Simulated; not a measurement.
**CsBr (Pm-3m): the cell at rest**

Task: relax CsBr (Pm-3m) tightly.

Program: an electronic-structure code. Level of theory: DFT PBE, scalar-relativistic, plane waves, PAW. Results are calculated unless marked as measured.

The database entry behind the starting cell differs from later determinations by our own check (0.1 to 0.3 % short, probably kX units), so it need not match the best structure at ambient conditions.

## Step 1: The starting structure

It takes space group Pm-3m (No. 221, cubic). Conventional cell: a = 4.286 Å, b = 4.286 Å, c = 4.286 Å, α = 90.00°, β = 90.00°, γ = 90.00°. Nearest to Cs lie 8 Br at 3.71 Å. Nearest to Br lie 8 Cs at 3.71 Å. Farther neighbours and most contacts between anions are not listed.

Structure file:

```cif
data_structure
_symmetry_space_group_name_H-M 'P 1'
_symmetry_Int_Tables_number 1
_cell_length_a 4.2860
_cell_length_b 4.2860
_cell_length_c 4.2860
_cell_angle_alpha 90.000
_cell_angle_beta 90.000
_cell_angle_gamma 90.000
_cell_volume 78.73
loop_
_atom_site_label
_atom_site_type_symbol
_atom_site_fract_x
_atom_site_fract_y
_atom_site_fract_z
_atom_site_occupancy
Cs1 Cs 0.00000 0.00000 0.00000 1
Br2 Br 0.50000 0.50000 0.50000 1
```

## Step 2: A coarse first look

First a cheap look: the gap decides the mesh and the occupations, the pressure tells how far the cell has to move.

input.yaml reads:

```yaml
crystal:
  lattice:
    - [4.286, 0.0, 0.0]
    - [0.0, 4.286, 0.0]
    - [0.0, 0.0, 4.286]
  atoms:
    - { symbol: Cs, position: [0.0, 0.0, 0.0] }
    - { symbol: Br, position: [0.5, 0.5, 0.5] }
kpoints:
  mp_grid: { grid: [4, 4, 4] }
hamiltonian:
  xc: pbe
scf:
  occupations: { method: gaussian, width: 0.1 }
output:
  forces: true
  stress: true
  eigenvalues: true
```

Started as:

```sh
> dft run input.yaml --threads 4 --pin off --max-ram 7168MiB --backend cpu --events-out ev --progress --plain --runs-dir out
```

Numbers of over 12 decimals in the logs are rounded to 6 here.

The program printed:

```text
Engine: dft, aarch64-unknown-linux-gnu
Pseudopotentials: kind: paw
Pseudopotential: Cs, paw, valence charge 9, recommended cutoff 420 eV (normal), Cs.paw
Pseudopotential: Br, paw, valence charge 7, recommended cutoff 420 eV (normal), Br.paw
Functional definition: PBE
  parameter kappa = 0.804
  parameter beta = 0.066725
  exchange = pbe_x(kappa = kappa, mu = beta*pi^2/3)
[...]
P = ⅓ Tr σ = 1.0605 GPa (10.605 kbar)
--- Band table (eV; the first three rows and the last of 10) ---
  k-point 0: bands = [... 4 lower, -3.2559, 3.0993, 3.0993, 3.0993, 7.6271, 8.0230, 8.0230, 12.2395]
  k-point 1: bands = [... 4 lower, -3.2032, 2.3473, 2.9977, 2.9977, 8.4064, 8.9323, 9.2717, 11.9818]
  k-point 2: bands = [... 4 lower, -3.1488, 1.7772, 2.8913, 2.8913, 9.0346, 10.4162, 10.8800, 11.2457]
  k-point 9: bands = [... 4 lower, -3.6606, 1.9244, 1.9244, 1.9244, 11.4367, 11.4367, 11.4367, 12.2607]
[key lines of the parts left out:]
SCF converged after 6 iterations
Free energy (F): -8457.463756 eV
Fermi energy:    5.364579 eV
```

Run time: 0.39 s. Hardware: 4 threads of Arm Neoverse V1, shared host; peak memory 0.31 GiB; 1.1 s of CPU time.

A gap read on the k-mesh alone can miss the band edges.

This step gave:

```
pressure           : 1.060 GPa
gap on the k-mesh  : 4.528 eV
volume per atom    : 39.37 Å³
direct gap on mesh : 4.528 eV
```

The coarse mesh shows a gap of 4.53 eV and a pressure of 1.1 GPa.

## Step 3: Bringing the structure to rest

Harmonic phonons are second derivatives at a point where the forces vanish, and they are wanted at zero stress, so atoms and cell are relaxed first.

input.yaml, the sections that differ from step 2:

```yaml
kpoints:
  mp_grid: { grid: [6, 6, 6] }
scf:
  occupations: { method: gaussian, width: 0.02 }
output:
  forces: true
  stress: true
  eigenvalues: true
  write_density: true
  write_potential: true
  elf: true
  volumetric_format: npy
relax:
  adjacent_minimum: "off"
  f_tol: 0.005
  max_steps: 80
  cell: { stress_tol: 0.05 }
# crystal, hamiltonian: as in step 2
```

The program printed:

```text
[...]
Crystal: 2 atoms, lattice volume = 78.733 Å³
Basis set: ecut = 420 eV, 1551 PW (Γ), exchange–correlation on 60×60×60 points (8 copies of the dense FFT grid, shifted against one another)
Bands: 12, of which v1, the nominal top of the filled ones, is band 8 counted from 1 (7 counted from 0)
Symmetry: 48 space group operations
[...]
k-points: 20 of 216
[...]
SCF iter   1: F=—  HF=-8457.464392 eV  |F-HF|=—  |Δ(HF+E_count)|=         —  Δρ=3.37e-4  dr2=1.00e-4  ethr=1.77e-3  ⟨swp⟩=8.1  Hψ=1735  notcnv=0
[...]
SCF iter   6: F=-8457.464882 eV  HF=-8457.464882 eV  |F-HF|=5.46e-11  |Δ(HF+E_count)|=   1.04e-8  Δρ=5.55e-7  dr2=2.44e-10  ethr=7.29e-11  ⟨swp⟩=6.0  Hψ=1451  notcnv=0
SCF 1 converged in 6 iterations: F = -8457.464882 eV  dr2 = 2.44e-10
[...]
relax step   1: F+E_penalty+E_count = -8457.46488248 eV  Δ(F+E_penalty+E_count) = +0.000e0 eV  max|allowed force component| = 4.030e-29 eV/Å  Δτ_max = 0.0000 Å  P = +1.053 GPa  Ω = 78.733 Å³  (6 SCF iters, dr2 threshold 1.00e-7 eV, accepted)
Crystal: 2 atoms, lattice volume = 80.952 Å³
Basis set: ecut = 420 eV, 1575 PW (Γ), exchange–correlation on 60×60×60 points (8 copies of the dense FFT grid, shifted against one another)
[...]
iter 1 solved again at ethr=3.84e-6 eV; its pass at ethr=3.10e-3 eV (dr2=6.14e-4 eV) is discarded
[...]
SCF iter   4: F=-8457.476203 eV  HF=-8457.476203 eV  |F-HF|=1.28e-7  |Δ(HF+E_count)|=   7.03e-8  Δρ=1.10e-5  dr2=1.01e-7  ethr=1.25e-9  ⟨swp⟩=9.1  Hψ=2093  notcnv=0
SCF 2 converged in 4 iterations: F = -8457.476203 eV  dr2 = 1.01e-7
[...]
relax step   2: F+E_penalty+E_count = -8457.47620285 eV  Δ(F+E_penalty+E_count) = -1.132e-2 eV  max|allowed force component| = 1.315e-30 eV/Å  Δτ_max = 0.0000 Å  P = +0.602 GPa  Ω = 80.952 Å³  energy of the carried Pulay correction = -5.800e-5 eV  (4 SCF iters, dr2 threshold 2.00e-7 eV, accepted)
Crystal: 2 atoms, lattice volume = 84.118 Å³
Basis set: ecut = 420 eV, 1647 PW (Γ), exchange–correlation on 60×60×60 points (8 copies of the dense FFT grid, shifted against one another)
[...]
SCF iter   5: F=-8457.482585 eV  HF=-8457.482585 eV  |F-HF|=2.96e-8  |Δ(HF+E_count)|=   2.29e-7  Δρ=5.49e-6  dr2=3.19e-8  ethr=1.25e-9  ⟨swp⟩=11.1  Hψ=1991  notcnv=0
SCF 3 converged in 5 iterations: F = -8457.482585 eV  dr2 = 3.19e-8
relax step   3: F+E_penalty+E_count = -8457.48258512 eV  Δ(F+E_penalty+E_count) = -6.382e-3 eV  max|allowed force component| = 1.282e-30 eV/Å  Δτ_max = 0.0000 Å  P = +0.072 GPa  Ω = 84.118 Å³  energy of the carried Pulay correction = -1.381e-4 eV  (5 SCF iters, dr2 threshold 2.00e-7 eV, accepted)
[...]
relax step   4: F+E_penalty+E_count = -8457.48268160 eV  Δ(F+E_penalty+E_count) = -9.648e-5 eV  max|allowed force component| = 2.169e-30 eV/Å  Δτ_max = 0.0000 Å  P = +0.006 GPa  Ω = 84.565 Å³  energy of the carried Pulay correction = -1.491e-4 eV  (4 SCF iters, dr2 threshold 1.28e-8 eV, accepted)
[...]
SCF iter   1: F=—  HF=-8457.482791 eV  |F-HF|=—  |Δ(HF+E_count)|=         —  Δρ=2.22e-5  dr2=6.25e-8  ethr=2.06e-6  ⟨swp⟩=3.3  Hψ=2441  notcnv=0
eigensolver tolerance schedule: the retry pair's looser diagonalisation over-reported the residual by 5273.09 of it (diagonalisation noise at an unbounded share of the residual, at the tolerance the schedule requests for it); recorded, not acted on — ethr = c·dr2/N_el stays at c = 1.0e-1
[...]
SCF iter   2: F=—  HF=-8457.482794 eV  |F-HF|=—  |Δ(HF+E_count)|=   2.85e-6  Δρ=1.22e-5  dr2=1.79e-8  ethr=3.91e-10  ⟨swp⟩=3.7  Hψ=551  notcnv=0
[...]
SCF iter   5: F=-8457.482794 eV  HF=-8457.482794 eV  |F-HF|=7.28e-12  |Δ(HF+E_count)|=  3.22e-10  Δρ=4.68e-8  dr2=2.29e-12  ethr=1.00e-12  ⟨swp⟩=6.1  Hψ=1145  notcnv=0
SCF 5 converged in 5 iterations: F = -8457.482794 eV  dr2 = 2.29e-12
relax step   5: F+E_penalty+E_count = -8457.48279371 eV  Δ(F+E_penalty+E_count) = -1.121e-4 eV  max|allowed force component| = 5.292e-30 eV/Å  Δτ_max = 0.0000 Å  P = +0.004 GPa  Ω = 84.565 Å³  stress off target by 4.41e-3 GPa  SCF on the basis re-selected at this cell (its energy is not comparable with the rows above)  (5 SCF iters)
basis re-selected at this cell: Δ(F+E_penalty+E_count) = -1.121e-4 eV, ΔP = -0.002 GPa vs the last step (what re-selecting the basis moved, of the pressure what is left beyond the Pulay correction that the steps carried, after the strain that the cell walked since its last selection, with what the two solves' SCF thresholds leave and, on support functions, any second-order correction that the steps lacked; it is no m [...]
SCF converged after 5 iterations
Free energy (F): -8457.482794 eV
[...]
Internal energy: -8457.482794 eV  (E = F + TS)
E sigma→0 (E₀):  -8457.482794 eV
Fermi energy:    4.661041 eV
[...]
--- Stress (GPa, compression-positive) ---
        0.004413       0.000000       0.000000
        0.000000       0.004413      -0.000000
        0.000000      -0.000000       0.004413
  P = ⅓ Tr σ = 0.0044 GPa (0.044 kbar)
--- Band table (eV; the first three rows and the last of 20) ---
  k-point 0: bands = [... 4 lower, -3.9678, 2.5130, 2.5130, 2.5130, 6.7884, 7.5105, 7.5105, 11.4336]
  k-point 1: bands = [... 4 lower, -3.9479, 2.1537, 2.4757, 2.4757, 7.3913, 7.6739, 8.0482, 11.2744]
  k-point 2: bands = [... 4 lower, -3.9075, 1.5853, 2.3986, 2.3986, 8.1048, 8.6602, 9.2555, 11.1310]
  k-point 19: bands = [... 4 lower, -4.3060, 1.5102, 1.5102, 1.5102, 10.5314, 10.5314, 10.5314, 11.3417]
--- Relaxed structure (4 steps of the walk, 4 accepted, 1 SCFs on fresh bases) ---
  F+E_penalty+E_count = -8457.48279371 eV   max|allowed force component| = 5.292e-30 eV/Å   (the final SCF, on the basis selected at the relaxed cell)
  cell:  # Å, volume = 84.5646 Å³
    - [4.389310, 0, 0]
    - [0, 4.389310, 0]
    - [0, 0.0, 4.389310]
  atoms:
    - { symbol: Cs, position: [0, 0, 0] }
    - { symbol: Br, position: [0.500000, 0.500000, 0.500000] }
```

Wall time 2.4 s (4 threads); peak memory 0.36 GiB.

Relaxation path:

```tsv
step	energy less that of the first step (eV)	largest force component (eV/Å)	pressure (GPa)	volume (Å³)
1	0.0000	0.0000	1.05	78.73
2	-0.0113	0.0000	0.60	80.95
3	-0.0177	0.0000	0.07	84.12
4	-0.0178	0.0000	0.01	84.56
5*	-0.0179	0.0000	0.00	84.56
```

Relaxation steps marked * repeat the geometry before them on a plane-wave basis chosen anew for their cell, so energy and pressure can jump there.

The run keeps the 48 symmetry operations that it works with, so distortions that break them were not tested.

```tsv
conventional cell, symmetrised	before	after	change
a (Å)	4.286	4.389	+2.4 %
b (Å)	4.286	4.389	+2.4 %
c (Å)	4.286	4.389	+2.4 %
volume (Å³/atom)	39.37	42.28	+7.4 %
```

Final coordinates:

```cif
data_structure
_symmetry_space_group_name_H-M 'P 1'
_symmetry_Int_Tables_number 1
_cell_length_a 4.3893
_cell_length_b 4.3893
_cell_length_c 4.3893
_cell_angle_alpha 90.000
_cell_angle_beta 90.000
_cell_angle_gamma 90.000
_cell_volume 84.56
loop_
_atom_site_label
_atom_site_type_symbol
_atom_site_fract_x
_atom_site_fract_y
_atom_site_fract_z
_atom_site_occupancy
Cs1 Cs 0.00000 0.00000 0.00000 1
Br2 Br 0.50000 0.50000 0.50000 1
```

Numbers from this step:

- pressure: 0.004413 GPa
- gap on the k-mesh: 4.255 eV
- volume per atom: 42.28 Å³
- direct gap on mesh: 4.275 eV

ELF in the ac plane at fractional y = 0.500, with atoms of Br within 0.2 Å of it. It is the smooth field of the valence electrons, not physical close to the nuclei.

Ten even steps from '0' (0.00) to '9' (0.87), each cell a mean:
```
00000011100000
00002345431000
00036788875200
00268999997510
01589998999730
01689831599841
02699600189851
01699720399841
01589976899730
00379999998620
00147899886300
00013566652000
00000112110000
00000000000000
```
Columns run along a (4.4 Å), rows up along c (4.4 Å). Atoms in or near the plane, at fractional coordinates: Br at (0.50, 0.50).

Electrostatic potential energy in the ac plane at fractional y = 0.500, with atoms of Br within 0.2 Å of it. With pseudopotentials it is smooth inside the atoms' cores, unlike the true potential.

Values in eV, 14 rows by 14 columns, each cell a mean:
```
  6   7   7   8   8   9   9   9   9   8   8   7   7   7
  7   7   7   8   8   8   9   9   8   8   8   8   7   7
  7   7   8   8   8   7   7   7   7   8   8   8   8   7
  8   8   8   8   7   3  -1  -3   1   5   7   8   8   8
  8   8   8   7   3 -12 -31 -38 -25  -4   5   8   8   8
  9   9   8   6  -5 -40 -63 -65 -58 -25   1   7   8   9
  9   9   8   5 -11 -53 -67 -67 -65 -38  -3   7   9   9
  9   9   8   5  -8 -47 -66 -67 -63 -31  -1   7   9   9
  9   9   8   7   1 -23 -47 -53 -40 -12   3   7   8   9
  8   8   8   8   6   1  -8 -11  -5   3   7   8   8   8
  8   8   8   8   8   7   5   5   6   7   8   8   8   8
  7   7   8   8   8   8   8   8   8   8   8   8   7   7
  6   7   7   8   8   9   9   9   9   8   8   7   7   7
  6   6   7   8   8   9   9   9   9   8   8   7   7   6
```
Columns run along a (4.4 Å; values clipped at the 3rd and 97th percentile), rows up along c (4.4 Å). Atoms in or near the plane, at fractional coordinates: Br at (0.50, 0.50).

Valence density in the ac plane at fractional y = 0.500, with atoms of Br within 0.2 Å of it. It is the smooth field of the valence electrons, not physical close to the nuclei.

Values in e/Å³, 14 rows by 14 columns, each cell a mean:
```
0.0 0.0 0.0 0.0 0.0 0.0 0.0 0.0 0.0 0.0 0.0 0.0 0.0 0.0
0.0 0.0 0.0 0.0 0.0 0.1 0.1 0.1 0.1 0.1 0.0 0.0 0.0 0.0
0.0 0.0 0.0 0.1 0.1 0.2 0.2 0.2 0.2 0.1 0.1 0.0 0.0 0.0
0.0 0.0 0.0 0.1 0.2 0.4 0.6 0.6 0.5 0.3 0.2 0.1 0.0 0.0
0.0 0.0 0.1 0.2 0.4 0.8 1.0 1.1 1.0 0.7 0.3 0.1 0.1 0.0
0.0 0.0 0.1 0.3 0.7 1.1 0.9 0.7 1.0 1.0 0.5 0.2 0.1 0.0
0.0 0.0 0.1 0.3 0.8 1.1 0.5 0.2 0.7 1.1 0.6 0.2 0.1 0.0
0.0 0.0 0.1 0.3 0.7 1.1 0.8 0.5 0.9 1.0 0.6 0.2 0.1 0.0
0.0 0.0 0.1 0.2 0.5 1.0 1.1 1.1 1.1 0.8 0.4 0.2 0.1 0.0
0.0 0.0 0.1 0.1 0.3 0.5 0.7 0.8 0.7 0.4 0.2 0.1 0.0 0.0
0.0 0.0 0.0 0.1 0.1 0.2 0.3 0.3 0.3 0.2 0.1 0.1 0.0 0.0
0.0 0.0 0.0 0.0 0.1 0.1 0.1 0.1 0.1 0.1 0.0 0.0 0.0 0.0
0.0 0.0 0.0 0.0 0.0 0.0 0.0 0.0 0.0 0.0 0.0 0.0 0.0 0.0
0.0 0.0 0.0 0.0 0.0 0.0 0.0 0.0 0.0 0.0 0.0 0.0 0.0 0.0
```
Columns run along a (4.4 Å), rows up along c (4.4 Å). Atoms in or near the plane, at fractional coordinates: Br at (0.50, 0.50).

In this step the volume went from 39.37 to 42.28 Å³/atom.

## Step 4: Relaxing to small forces for the phonons

Phonons need a cell at rest on their own settings, so the relaxation is repeated with tight tolerances on forces and stress, using the mesh and the filling of the phonon run that follows.

input.yaml reads:

```yaml
crystal:
  lattice:
    - [4.3893102035, 0.0, 0.0]
    - [0.0, 4.3893102035, 0.0]
    - [0.0, 0.0, 4.3893102035]
  atoms:
    - { symbol: Cs, position: [0.0, 0.0, 0.0] }
    - { symbol: Br, position: [0.5, 0.5, 0.5] }
kpoints:
  mp_grid: { grid: [8, 8, 8] }
hamiltonian:
  xc: pbe
scf:
  occupations: { method: fixed }
output:
  forces: true
  stress: true
  eigenvalues: true
relax:
  adjacent_minimum: "off"
  f_tol: 0.001
  max_steps: 60
  cell: { stress_tol: 0.01 }
```

The program printed:

```text
[...]
Crystal: 2 atoms, lattice volume = 84.565 Å³
Basis set: ecut = 420 eV, 1647 PW (Γ), exchange–correlation on 60×60×60 points (8 copies of the dense FFT grid, shifted against one another)
Bands: 12, of which v1, the nominal top of the filled ones, is band 8 counted from 1 (7 counted from 0)
[... 1 set-up line as in the run before ...]
[...]
k-points: 35 of 512
[...]
k-point 34: bands = [... 4 lower, -4.3060, 1.5102, 1.5102, 1.5102, 10.5313, 10.5313, 10.5313, 11.3417]
--- Relaxed structure (1 steps of the walk, 1 accepted, 1 SCFs on fresh bases) ---
[...]
cell:  # Å, volume = 84.5646 Å³
    - [4.3893102035, 0.0, 0.0]
    - [0.0, 4.3893102035, 0.0]
    - [0.0, 0.0, 4.3893102035]
  atoms:
    - { symbol: Cs, position: [0.0, 0.0, 0.0] }
    - { symbol: Br, position: [0.5, 0.5, 0.5] }
[key lines of the parts left out:]
SCF converged after 6 iterations
Free energy (F): -8457.482811 eV
Fermi energy:    2.533527 eV
P = ⅓ Tr σ = 0.0042 GPa (0.042 kbar)
```

It took 1.6 s on 4 threads; peak memory 0.37 GiB.

Little changed from the start: no atom moved by 0.005 Å and no cell edge by 0.1 %.

Numbers from this step:

| Item | Value |
| --- | --- |
| pressure | 0.004228 GPa |

The forces vanish by symmetry and the pressure is 0.004 GPa, within the tolerances set. The cell now holds 42.28 Å³/atom.

## Step 5: Results

| Property | Result |
| --- | --- |
| space group after relaxation (within 0.01 Å) | Pm-3m |
| lattice constant a | 4.389 Å |
| lattice constant b | 4.389 Å |
| lattice constant c | 4.389 Å |
| volume per atom | 42.3 Å³ |
| gap on the k-mesh | 4.25 eV |

In words: The forces vanish by symmetry and the pressure is 0.004 GPa, within the tolerances set. The cell now holds 42.28 Å³/atom. The relaxation keeps the symmetry of its start, so it says nothing on stability against lower symmetry. Spin-orbit coupling is left out, which can matter for the heavy elements here.

[Logs are printed without paths, hosts, clocks, repeated set-up lines and the standing remarks that a program may print on its own settings, such as how far it seeks lower states.]

[Hosts, paths, dates, database ids (printed as entryN), source tags and the programs' standing remarks are cut or masked in the printed files.]
